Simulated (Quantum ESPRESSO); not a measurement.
# Collinear magnetic orders of CuS2 (Villamaninite) with Quantum ESPRESSO, part 2 of 2

A self-consistent run ends on one state, which hangs on the start. Several orders of CuS2 (Villamaninite) are started in Quantum ESPRESSO and their energies compared.

Quantum ESPRESSO 7.5; LDA; plane waves with GBRV 1.5 LDA potentials, no spin-orbit coupling.

So far: The structure; Run 1 (ferro ++++).

## 3. Start 2: antiferro ++−−

Input file pw.in:

```
&CONTROL
  calculation = 'scf'
  prefix = 'pwscf'
  outdir = './tmp'
  pseudo_dir = './pseudo'
  disk_io = 'nowf'
/
&SYSTEM
  ibrav = 0
  nat = 12
  ntyp = 3
  ecutwfc = 40
  ecutrho = 280
  nbnd = 79
  occupations = 'smearing'
  smearing = 'fd'
  degauss = 0.00367493
  nspin = 2
  starting_magnetization(1) = 0.0526
  starting_magnetization(2) = -0.0526
  starting_magnetization(3) = 0
/
&ELECTRONS
  conv_thr = 2.4d-08
  electron_maxstep = 150
  mixing_beta = 0.3
/
ATOMIC_SPECIES
Cu1    63.5460 cu_lda_v1.2.uspp.F.UPF
Cu2    63.5460 cu_lda_v1.2.uspp.F.UPF
S      32.0600 s_lda_v1.4.uspp.F.UPF
CELL_PARAMETERS angstrom
   5.7891000000    0.0000000000    0.0000000000
   0.0000000000    5.7891000000    0.0000000000
   0.0000000000    0.0000000000    5.7891000000
ATOMIC_POSITIONS crystal
Cu1     0.0000000000    0.0000000000    0.0000000000
Cu1     0.5000000000    0.0000000000    0.5000000000
Cu2     0.5000000000    0.5000000000    0.0000000000
Cu2     0.0000000000    0.5000000000    0.5000000000
S       0.3987800000    0.3987800000    0.3987800000
S       0.1012200000    0.6012200000    0.8987800000
S       0.8987800000    0.1012200000    0.6012200000
S       0.6012200000    0.8987800000    0.1012200000
S       0.6012200000    0.6012200000    0.6012200000
S       0.8987800000    0.3987800000    0.1012200000
S       0.1012200000    0.8987800000    0.3987800000
S       0.3987800000    0.1012200000    0.8987800000
K_POINTS automatic
4 4 4 0 0 0
```

Launch:

```console
> OMP_NUM_THREADS=1 mpirun -n 4 pw.x -nk 4 -in pw.in > pw.out
```

Log:

```text
[banner, memory and clock lines left out]
Program PWSCF v.7.5 starts

     Message from routine setup:
     using ibrav=0 with symmetry is DISCOURAGED, use correct ibrav instead

     bravais-lattice index     =            0
     lattice parameter (alat)  =      10.9398  a.u.
     unit-cell volume          =    1309.2716 (a.u.)^3
     number of atoms/cell      =           12
     number of atomic types    =            3
     number of electrons       =       124.00
     number of Kohn-Sham states=           79
     kinetic-energy cutoff     =      40.0000  Ry
     charge density cutoff     =     280.0000  Ry
     scf convergence threshold =      2.4E-08
     mixing beta               =       0.3000
     number of iterations used =            8  plain     mixing
     Exchange-correlation=  SLA  PZ   NOGX NOGC
                           (   1   1   0   0   0   0   0)

     celldm(1)=  10.939814  celldm(2)=   0.000000  celldm(3)=   0.000000
     celldm(4)=   0.000000  celldm(5)=   0.000000  celldm(6)=   0.000000

     crystal axes: (cart. coord. in units of alat)
               a(1) = (   1.000000   0.000000   0.000000 )
               a(2) = (   0.000000   1.000000   0.000000 )
               a(3) = (   0.000000   0.000000   1.000000 )

     reciprocal axes: (cart. coord. in units 2 pi/alat)
               b(1) = (  1.000000  0.000000  0.000000 )
               b(2) = (  0.000000  1.000000  0.000000 )
               b(3) = (  0.000000  0.000000  1.000000 )

     PseudoPot. # 1 for Cu read from file:
     cu_lda_v1.2.uspp.F.UPF
     Pseudo is Ultrasoft + core correction, Zval = 19.0

     PseudoPot. # 2 for Cu read from file:
     cu_lda_v1.2.uspp.F.UPF
     Pseudo is Ultrasoft + core correction, Zval = 19.0

     PseudoPot. # 3 for S  read from file:
     s_lda_v1.4.uspp.F.UPF
     Pseudo is Ultrasoft + core correction, Zval =  6.0

     atomic species   valence    mass     pseudopotential
     Cu1              19.00    63.54600     Cu( 1.00)
     Cu2              19.00    63.54600     Cu( 1.00)
     S                 6.00    32.06000     S ( 1.00)

     Starting magnetic structure
     atomic species   magnetization
     Cu1             0.053
     Cu2            -0.053
     S               0.000

      4 Sym. Ops., with inversion, found ( 2 have fractional translation)

   Cartesian axes

     site n.     atom                  positions (alat units)
         1        Cu1    tau(   1) = (   0.0000000   0.0000000   0.0000000  )
         2        Cu1    tau(   2) = (   0.5000000   0.0000000   0.5000000  )
         3        Cu2    tau(   3) = (   0.5000000   0.5000000   0.0000000  )
         4        Cu2    tau(   4) = (   0.0000000   0.5000000   0.5000000  )
         5        S      tau(   5) = (   0.3987800   0.3987800   0.3987800  )
         6        S      tau(   6) = (   0.1012200   0.6012200   0.8987800  )
         7        S      tau(   7) = (   0.8987800   0.1012200   0.6012200  )
         8        S      tau(   8) = (   0.6012200   0.8987800   0.1012200  )
         9        S      tau(   9) = (   0.6012200   0.6012200   0.6012200  )
        10        S      tau(  10) = (   0.8987800   0.3987800   0.1012200  )
        11        S      tau(  11) = (   0.1012200   0.8987800   0.3987800  )
        12        S      tau(  12) = (   0.3987800   0.1012200   0.8987800  )

     number of k points=    30  Fermi-Dirac smearing, width (Ry)=  0.0037
                       cart. coord. in units 2pi/alat
        k(    1) = (   0.0000000   0.0000000   0.0000000), wk =   0.0156250
        k(    2) = (   0.0000000   0.0000000   0.2500000), wk =   0.0312500
        k(    3) = (   0.0000000   0.0000000  -0.5000000), wk =   0.0156250
        k(    4) = (   0.0000000   0.2500000   0.2500000), wk =   0.0625000
        k(    5) = (   0.0000000   0.2500000  -0.5000000), wk =   0.0312500
        [... 25 further k-points ...]

     Dense  grid:   103383 G-vectors     FFT dimensions: (  60,  60,  60)

     Smooth grid:    44713 G-vectors     FFT dimensions: (  48,  45,  48)

     Generating pointlists ...
     new r_m :   0.1748 (alat units)  1.9120 (a.u.) for type    1
     new r_m :   0.1748 (alat units)  1.9120 (a.u.) for type    2
     new r_m :   0.1446 (alat units)  1.5823 (a.u.) for type    3

     Initial potential from superposition of free atoms

     starting charge     119.9997, renormalised to     124.0000
     Starting wfcs are   84 randomized atomic wfcs

     Self-consistent Calculation

     iteration #  1     ecut=    40.00 Ry     beta= 0.30
     Davidson diagonalization with overlap
     ethr =  1.00E-02,  avg # of iterations =  5.0

     total energy              =   -1806.37176738 Ry
     estimated scf accuracy    <       2.42288894 Ry

     total magnetization       =     0.00 Bohr mag/cell
     absolute magnetization    =     2.06 Bohr mag/cell

     iteration #  2     ecut=    40.00 Ry     beta= 0.30
     Davidson diagonalization with overlap
     ethr =  1.95E-03,  avg # of iterations =  3.0

     total energy              =   -1806.95554425 Ry
     estimated scf accuracy    <       1.09931797 Ry

     total magnetization       =    -0.00 Bohr mag/cell
     absolute magnetization    =     0.51 Bohr mag/cell

     [... further iterations left out ...]

     iteration # 20     ecut=    40.00 Ry     beta= 0.30
     Davidson diagonalization with overlap
     ethr =  6.56E-11,  avg # of iterations =  3.6

     total energy              =   -1807.06409406 Ry
     estimated scf accuracy    <       0.00000005 Ry

     total magnetization       =    -0.00 Bohr mag/cell
     absolute magnetization    =     0.00 Bohr mag/cell

     iteration # 21     ecut=    40.00 Ry     beta= 0.30
     Davidson diagonalization with overlap
     ethr =  4.04E-11,  avg # of iterations =  2.0

     Magnetic moment per site  (integrated on atomic sphere of radius R)
     atom   1 (R=0.175)  charge= 17.5299  magn= -0.0000
     atom   2 (R=0.175)  charge= 17.5299  magn= -0.0000
     atom   3 (R=0.175)  charge= 17.5299  magn= -0.0000
     atom   4 (R=0.175)  charge= 17.5299  magn= -0.0000
     atom   5 (R=0.145)  charge=  2.9564  magn= -0.0000
     atom   6 (R=0.145)  charge=  2.9564  magn= -0.0000
     atom   7 (R=0.145)  charge=  2.9564  magn=  0.0000
     atom   8 (R=0.145)  charge=  2.9564  magn=  0.0000
     atom   9 (R=0.145)  charge=  2.9564  magn= -0.0000
     atom  10 (R=0.145)  charge=  2.9564  magn= -0.0000
     atom  11 (R=0.145)  charge=  2.9564  magn=  0.0000
     atom  12 (R=0.145)  charge=  2.9564  magn=  0.0000

     End of self-consistent calculation

     [... lines left out ...]
     the Fermi energy is     9.3234 ev

!    total energy              =   -1807.06409406 Ry
     estimated scf accuracy    <          2.0E-09 Ry
     smearing contrib. (-TS)   =      -0.00322931 Ry
     internal energy E=F+TS    =   -1807.06086476 Ry

     The total energy is F=E-TS. E is the sum of the following terms:
     one-electron contribution =   -1487.92457606 Ry
     hartree contribution      =     799.37901740 Ry
     xc contribution           =    -220.20431161 Ry
     ewald contribution        =    -898.31099448 Ry

     total magnetization       =    -0.00 Bohr mag/cell
     absolute magnetization    =     0.00 Bohr mag/cell

     convergence has been achieved in  21 iterations
```

Wall time 6.1 min (4 MPI ranks of Arm Neoverse V1, shared host); peak memory 1.2 GiB.

The spin moment in the atom's sphere vanishes on all atoms.

Numbers from this step:

```
smearing term TS       : 0.04394 eV
magnetization          : 0 μB
absolute magnetization : 0 μB
final state            : non-magnetic
```

## 4. Run 3, typed as ferri +++−

pw.in, as its differences from that of step 3:

```diff
@@ -13,3 +13,3 @@
   ecutrho = 280
-  nbnd = 79
+  nbnd = 80
   occupations = 'smearing'
@@ -38,3 +38,3 @@
 Cu1     0.5000000000    0.0000000000    0.5000000000
-Cu2     0.5000000000    0.5000000000    0.0000000000
+Cu1     0.5000000000    0.5000000000    0.0000000000
 Cu2     0.0000000000    0.5000000000    0.5000000000
```

Log:

```text
     [... lines left out ...]
Program PWSCF v.7.5 starts
     [... lines left out ...]
     number of atoms/cell      =           12
     [... lines left out ...]
     number of electrons       =       124.00
     number of Kohn-Sham states=           80
     kinetic-energy cutoff     =      40.0000  Ry
     charge density cutoff     =     280.0000  Ry
     scf convergence threshold =      2.4E-08
     [... lines left out ...]
      6 Sym. Ops., with inversion, found ( 4 have fractional translation)
     [... lines left out ...]
     number of k points=    14  Fermi-Dirac smearing, width (Ry)=  0.0037
     [... lines left out ...]
     iteration # 17     ecut=    40.00 Ry     beta= 0.30
     [... lines left out ...]
     Magnetic moment per site  (integrated on atomic sphere of radius R)
     atom   1 (R=0.175)  charge= 17.5298  magn= -0.0000
     atom   2 (R=0.175)  charge= 17.5298  magn= -0.0000
     atom   3 (R=0.175)  charge= 17.5298  magn= -0.0000
     atom   4 (R=0.175)  charge= 17.5298  magn= -0.0000
     atom   5 (R=0.145)  charge=  2.9564  magn=  0.0000
     atom   6 (R=0.145)  charge=  2.9564  magn=  0.0000
     atom   7 (R=0.145)  charge=  2.9564  magn=  0.0000
     atom   8 (R=0.145)  charge=  2.9564  magn=  0.0000
     atom   9 (R=0.145)  charge=  2.9564  magn=  0.0000
     atom  10 (R=0.145)  charge=  2.9564  magn=  0.0000
     atom  11 (R=0.145)  charge=  2.9564  magn=  0.0000
     atom  12 (R=0.145)  charge=  2.9564  magn=  0.0000
     [... lines left out ...]
     the Fermi energy is     9.3235 ev
!    total energy              =   -1807.06409404 Ry
     estimated scf accuracy    <          4.4E-09 Ry
     smearing contrib. (-TS)   =      -0.00322933 Ry
     [... lines left out ...]
     total magnetization       =     0.00 Bohr mag/cell
     absolute magnetization    =     0.00 Bohr mag/cell
     convergence has been achieved in  17 iterations
```

The job ended after 2.6 min (4 MPI ranks; peak memory 1 GiB; 10 min of CPU time).

The spin moment in the atom's sphere vanishes on all atoms.

Numbers from this step:

```
smearing term TS       : 0.04394 eV
magnetization          : 0 μB
absolute magnetization : 0 μB
final state            : non-magnetic
```

## 5. Ranking

An order is kept where moments of 0.15 μB or more survive with the typed signs; meshes match where a doubled cell samples the same k points as the first cell.

Orders:

```csv
start,final state,typed order kept,energy over the lowest (meV a seeded atom),largest site moment (μB),net moment (μB a cell of the first run),mesh matched,CPU time (s)
ferro ++++,non-magnetic,no,0,0,0,yes,672.4
antiferro ++--,non-magnetic,no,0,0,0,yes,1464
ferri +++-,non-magnetic,no,0,0,0,yes,616.4
```

## 6. Summary of results

```json
{
  "lowest state found": "non-magnetic (from ferro ++++, antiferro ++-- and ferri +++-)",
  "largest site moment": "0 μB"
}
```

In words: The lowest state carries no moment, and no start kept one. Only these 3 starts were compared; other wavevectors, canted and longer-period orders were not. No Hubbard term acts here. In such compounds local and semilocal functionals without one often delocalise the d electrons, and can shrink or lose moments and miss the size, sign and order of the couplings.

[Logs and program files are shortened in this print: banners, set-up blocks, solver, clock and traceback lines can be left out without a mark of their own.]

[Logs are printed without paths, hosts, clocks, repeated set-up lines and the standing remarks that a program may print on its own settings, such as how far it seeks lower states.]

[Hosts, paths, dates, database ids (printed as entryN), source tags and the programs' standing remarks are cut or masked in the printed files.]

[Where a cell is said to come from a database of computed structures, the database is the Materials Project.]
